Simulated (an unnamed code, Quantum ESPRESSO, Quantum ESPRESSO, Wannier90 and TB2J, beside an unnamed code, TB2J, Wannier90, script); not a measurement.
# TB2J couplings of TiCo3 against the force theorem without a model

How far can couplings from a Wannier model of TiCo3 be trusted?

Method: PBE, plane waves, collinear spins, in Quantum ESPRESSO, Wannier90 and TB2J, beside the unnamed code.

This account leaves out most program logs.

In doubt: couplings from runs with rigid moments are approximate, which bears on exchange couplings and what follows from them.

### Step 1. The structure

The structure is cubic, space group Pm-3m (No. 221). The conventional cell has a = 3.571 Å, b = 3.571 Å, c = 3.571 Å, α = 90.00°, β = 90.00°, γ = 90.00°. Nearest to Ti lie 12 Co at 2.53 Å. Nearest to Co lie 4 Ti at 2.53 Å and 8 Co at 2.53 Å. Farther neighbours are not listed.

The cell is taken from the Crystallography Open Database. 

### Step 2. Self-consistent run

Isotropic couplings come from the two spin channels of a collinear state, so this run has no spin–orbit coupling. It also sets the energy scale for the windows.

Starting order: parallel moments.

File scf.in:

```
&control
  calculation = 'scf', prefix = 'w', outdir = './tmp', pseudo_dir = './pseudo'
/
&system
  ibrav = 0, nat = 4, ntyp = 2
  ecutwfc = 82
  occupations = 'smearing', smearing = 'fd', degauss = 0.003675
  nbnd = 55
  nspin = 2
  starting_magnetization(2) = 0.176
/
&electrons
  conv_thr = 1e-09, mixing_beta = 0.4, mixing_mode = 'plain', electron_maxstep = 100
/
CELL_PARAMETERS angstrom
 3.57100000 0.00000000 0.00000000
 0.00000000 3.57100000 0.00000000
 0.00000000 0.00000000 3.57100000
ATOMIC_SPECIES
 Ti 1.0 Ti.upf
 Co 1.0 Co.upf
ATOMIC_POSITIONS crystal
 Ti 0.00000000 0.00000000 0.00000000
 Co 0.00000000 0.50000000 0.50000000
 Co 0.50000000 0.00000000 0.50000000
 Co 0.50000000 0.50000000 0.00000000
K_POINTS automatic
 6 6 6 0 0 0
```

Launch:

```sh
> OMP_NUM_THREADS=1 mpirun -n 2 pw.x -nk 2 -in scf.in > scf.out
```

On 2 MPI ranks of Arm Neoverse V2, shared host.

Read from the output:

```yaml
fermi_energy: 18.83 eV
magnetization: 2.71 μB
absolute_magnetization: 4.01 μB
```

Spin moment in the sphere by atom:

```
atom  spin moment in the sphere (μB)
 Ti1                           -0.38
 Co2                            1.11
 Co3                            1.11
 Co4                            1.11
```

The run ends ferrimagnetic, in the typed pattern.

### Step 3. States on the Wannier mesh

This interface needs every point of a uniform mesh, without symmetry, and many empty states for the outer window.

File nscf.in:

```
&control
  calculation = 'nscf', prefix = 'w', outdir = './tmp', pseudo_dir = './pseudo', verbosity = 'low'
/
&system
  ibrav = 0, nat = 4, ntyp = 2
  ecutwfc = 82
  occupations = 'smearing', smearing = 'fd', degauss = 0.003675
  nbnd = 90
  nspin = 2
  starting_magnetization(2) = 0.176
  nosym = .true., noinv = .true.
/
&electrons
  conv_thr = 1e-09, mixing_beta = 0.4, mixing_mode = 'plain', electron_maxstep = 100, diago_full_acc = .true.
/
CELL_PARAMETERS angstrom
 3.57100000 0.00000000 0.00000000
 0.00000000 3.57100000 0.00000000
 0.00000000 0.00000000 3.57100000
ATOMIC_SPECIES
 Ti 1.0 Ti.upf
 Co 1.0 Co.upf
ATOMIC_POSITIONS crystal
 Ti 0.00000000 0.00000000 0.00000000
 Co 0.00000000 0.50000000 0.50000000
 Co 0.50000000 0.00000000 0.50000000
 Co 0.50000000 0.50000000 0.00000000
K_POINTS crystal
64
 0.0000000000 0.0000000000 0.0000000000 0.01562500
 0.0000000000 0.0000000000 0.2500000000 0.01562500
 0.0000000000 0.0000000000 0.5000000000 0.01562500
 ... (the rest of the uniform mesh)
```

Launch:

```sh
> OMP_NUM_THREADS=1 mpirun -n 2 pw.x -nk 2 -in nscf.in > nscf.out
```

### Step 4. The interface to Wannier90, spin up

Overlaps and projections are written for Wannier90; the same call with spin_component = 'down' serves the other channel.

File pw2wan.in:

```
&inputpp
  outdir = './tmp', prefix = 'w', seedname = 'w_up'
  write_mmn = .true., write_amn = .true., spin_component = 'up'
/
```

Launch:

```sh
> OMP_NUM_THREADS=1 mpirun -n 2 pw2wannier90.x -in pw2wan.in > pw2wannier90_up.out
```

### Step 5. Wannier90, spin up

The subspace is chosen for smoothness across the zone with the frozen states kept; with no localisation steps the functions are the projections of the trial orbitals on that subspace.

File w_up.win:

```
num_wann = 36
num_bands = 74
exclude_bands = 1-16
dis_win_max = 72.89
dis_froz_max = 21.83
dis_num_iter = 200
dis_conv_tol = 1e-7
dis_mix_ratio = 0.8
num_iter = 0
conv_tol = 1e-6
conv_window = 4
num_print_cycles = 50
guiding_centres = true
write_hr = true
write_xyz = true
begin projections
f=0.000000,0.000000,0.000000:s;p;d
f=0.000000,0.500000,0.500000:s;p;d
f=0.500000,0.000000,0.500000:s;p;d
f=0.500000,0.500000,0.000000:s;p;d
end projections
begin unit_cell_cart
ang
 3.57100000 0.00000000 0.00000000
 0.00000000 3.57100000 0.00000000
 0.00000000 0.00000000 3.57100000
end unit_cell_cart
begin atoms_frac
Ti 0.00000000 0.00000000 0.00000000
Co 0.00000000 0.50000000 0.50000000
Co 0.50000000 0.00000000 0.50000000
Co 0.50000000 0.50000000 0.00000000
end atoms_frac
mp_grid = 4 4 4
begin kpoints
 0.0000000000 0.0000000000 0.0000000000
 0.0000000000 0.0000000000 0.2500000000
 0.0000000000 0.0000000000 0.5000000000
 ... (the rest of the uniform mesh)
end kpoints
```

Launch:

```sh
> OMP_NUM_THREADS=1 mpirun -n 2 wannier90.x w_up > wannier90_up.out
```

Numbers from this step:

| Property | Result |
| --- | --- |
| gauge-invariant spread | 20.12 Å² |
| diagonal spread | 0 Å² |
| off-diagonal spread | 16.75 Å² |
| total spread | 36.87 Å² |

Interpolated by postw90 (geninterp) along a path through the zone, the model misses the run's bands near the Fermi energy by 6 meV r.m.s. (35 meV at most).

### Step 6. Wannier90, spin down

w_dn.win is the same file as w_up.win; the overlaps are those of the other spin channel.

Launch:

```sh
> OMP_NUM_THREADS=1 mpirun -n 2 wannier90.x w_dn > wannier90_dn.out
```

Read from the output:

| Quantity | Value |
| --- | --- |
| gauge-invariant spread | 20.30 Å² |
| diagonal spread | 0 Å² |
| off-diagonal spread | 16.85 Å² |
| total spread | 37.15 Å² |

Interpolated by postw90 (geninterp) along a path through the zone, the model misses the run's bands near the Fermi energy by 3.6 meV r.m.s. (23 meV at most).

### Step 7. Couplings by TB2J, mesh 7×7×7

TB2J builds Green's functions from the two spin models and rotates the on-site exchange splitting of each magnetic atom.

Launch:

```sh
> OMP_NUM_THREADS=1 wann2J.py --posfile POSCAR --efermi 18.8338 --kmesh 7 7 7 --elements Co --prefix_up w_up --prefix_down w_dn --emin -9.5 --nz 60 --rcut 8 --np 1 --output_path TB2J_results > tb2j.out
```

exchange.out, its first lines:

```text
==========================================================================================
Information:
Exchange parameters generated by TB2J 0.9.22
 Input from collinear Wannier90 data.
 Tight binding data from ./.
 Prefix of wannier function files:w_up and w_dn.
Warning: Please check if the noise level of Wannier function Hamiltonian to make sure it is much smaller than the exchange values.

Wannier90 WS interpolation: global ndegen Wigner-Seitz weights (scheme 1).

==========================================================================================
Cell (Angstrom):
3.57100000  0.00000000  0.00000000
0.00000000  3.57100000  0.00000000
0.00000000  0.00000000  3.57100000

==========================================================================================
Atoms:
(Note: charge and magmoms only count the wannier functions.)
Atom number        x             y             z       w_charge  w_magmom
Ti1             0.00000000    0.00000000    0.00000000    3.1538   -0.5073
Co1             0.00000000    1.78550000    1.78550000    9.3102    1.0635
Co2             1.78550000    0.00000000    1.78550000    9.3102    1.0635
Co3             1.78550000    1.78550000    0.00000000    9.3102    1.0635
Total                                                    31.0843    2.6833

==========================================================================================
Orbitals used in decomposition:
The name of the orbitals for the decomposition:
Co1 : ['orb_1', 'orb_2', 'orb_3', 'orb_4', 'orb_5', 'orb_6', 'orb_7', 'orb_8', 'orb_9']
Co2 : ['orb_1', 'orb_2', 'orb_3', 'orb_4', 'orb_5', 'orb_6', 'orb_7', 'orb_8', 'orb_9']
Co3 : ['orb_1', 'orb_2', 'orb_3', 'orb_4', 'orb_5', 'orb_6', 'orb_7', 'orb_8', 'orb_9']

==========================================================================================
Exchange:
    i      j          R        J_iso(meV)          vector          distance(A)
----------------------------------------------------------------------------------------
   Co1   Co2   ( -1,   0,   0)  6.3023   (-1.786, -1.786,  0.000)  2.525
J_iso:  6.3023
Combined J tensor (meV) [J = Jiso*I + DMI_antisymmetric + Jani_symmetric]:
[[6.302 0.    0.   ]
 [0.    6.302 0.   ]
 [0.    0.    6.302]]
----------------------------------------------------------------------------------------
   Co1   Co3   ( -1,   0,   0)  6.3023   (-1.786,  0.000, -1.786)  2.525
J_iso:  6.3023
Combined J tensor (meV) [J = Jiso*I + DMI_antisymmetric + Jani_symmetric]:
[[6.302 0.    0.   ]
 [0.    6.302 0.   ]
 [0.    0.    6.302]]
----------------------------------------------------------------------------------------
   Co1   Co3   ( -1,   0,   1)  6.2734   (-1.786,  0.000,  1.786)  2.525
J_iso:  6.2734
Combined J tensor (meV) [J = Jiso*I + DMI_antisymmetric + Jani_symmetric]:
[[6.273 0.    0.   ]
 [0.    6.273 0.   ]
 [0.    0.    6.273]]
----------------------------------------------------------------------------------------
   Co1   Co2   ( -1,   1,   0)  6.2733   (-1.786,  1.786,  0.000)  2.525
J_iso:  6.2733
```

### Step 8. The force theorem without a model

The same theorem can be summed over the plane-wave states with the whole exchange field, which needs no model and serves as the reference.

File input.yaml:

```yaml
crystal:
  lattice:
    - [3.571, 0.0, 0.0]
    - [0.0, 3.571, 0.0]
    - [0.0, 0.0, 3.571]
  atoms:
    - { symbol: Ti, position: [0.0, 0.0, 0.0] }
    - { symbol: Co, position: [0.0, 0.5, 0.5], spin: 2.0 }
    - { symbol: Co, position: [0.5, 0.0, 0.5], spin: 2.0 }
    - { symbol: Co, position: [0.5, 0.5, 0.0], spin: 2.0 }
magnetization:
  spin_polarized: true
kpoints:
  mp_grid: { grid: [6, 6, 6] }
scf:
  occupations: { method: fermi_dirac, width: 0.1 }
  max_iter: 120
hamiltonian:
  xc: pbe
output:
  eigenstates:
    nscf_kmesh: { grid: [7, 7, 7] }
    top_band: c94
    exchange_couplings: { magnetic: [{ species: Co }], moments: rigid }
```

Launch:

```sh
> dft run input.yaml --threads 2 --pin off --max-ram 5120MiB --backend cpu --events-out ev --progress --plain --runs-dir out
```

It took 14 s on 2 threads; peak memory 0.43 GiB.

Both sets by shell (meV; means, or a range where the pairs of a shell differ clearly):

```
 pair  distance (Å)  pairs               TB2J    without a model
Co-Co         2.525     24               6.30               5.56
Co-Co         3.571     18       1.72 to 2.56       1.27 to 2.70
Co-Co         4.374     48              0.562              0.547
Co-Co         5.050     36      -0.181 to 0.6    -0.404 to 0.486
Co-Co         5.646     48              0.143             0.0745
Co-Co         6.185     24             0.0783             0.0557
Co-Co         6.681     96            0.00227            -0.0146
Co-Co         7.142     18  -0.0367 to 0.0618  -0.0322 to 0.0326
```

### Step 9. Results

```
J of Co-Co at 2.525 Å, TB2J (E = −Σ J e·e, ordered pairs) : 6.30 meV
J of Co-Co at 2.525 Å, without a model                    : 5.56 meV
r.m.s. difference over the listed pairs                   : 15 % of the reference
```

In words: For the strongest shell of the reference, Co-Co at 2.525 Å, TB2J gives 6.30 meV and the sum without a model 5.56 meV; over all listed pairs the two differ by 15 % of the reference (r.m.s.). That is under the 25 % taken as the bar, though single shells miss by more. TB2J takes the on-site part of the exchange splitting and leaves out spin-dependent hoppings, so its couplings hang on the Wannier functions. The reference is free of that choice, but its convergence in the mesh wasn't tested. Potentials (norm-conserving and PAW), meshes and smearings (0.05 and 0.1 eV) differ too, and the largest site moments are 1.11 and 0.99 μB. Ti carries a moment too, and its couplings are in neither set. Both rotate rigid moments at a frozen potential, which can miss size and sign. The typed state was kept; it was not shown to be the lowest, and a real sample may order otherwise.

[Logs and program files are shortened in this print: banners, set-up blocks, solver, clock and traceback lines can be left out without a mark of their own.]

[Logs are printed without paths, hosts, clocks, repeated set-up lines and the standing remarks that a program may print on its own settings, such as how far it seeks lower states.]

[Hosts, paths, dates, database ids (printed as entryN), source tags and the programs' standing remarks are cut or masked in the printed files.]

[Where a cell is said to come from a database of computed structures, the database is the Materials Project.]

[Lattice constants of own cells that a recipe calls measured were typed without a cited source.]

[This study's Quantum ESPRESSO runs used version 7.5.]
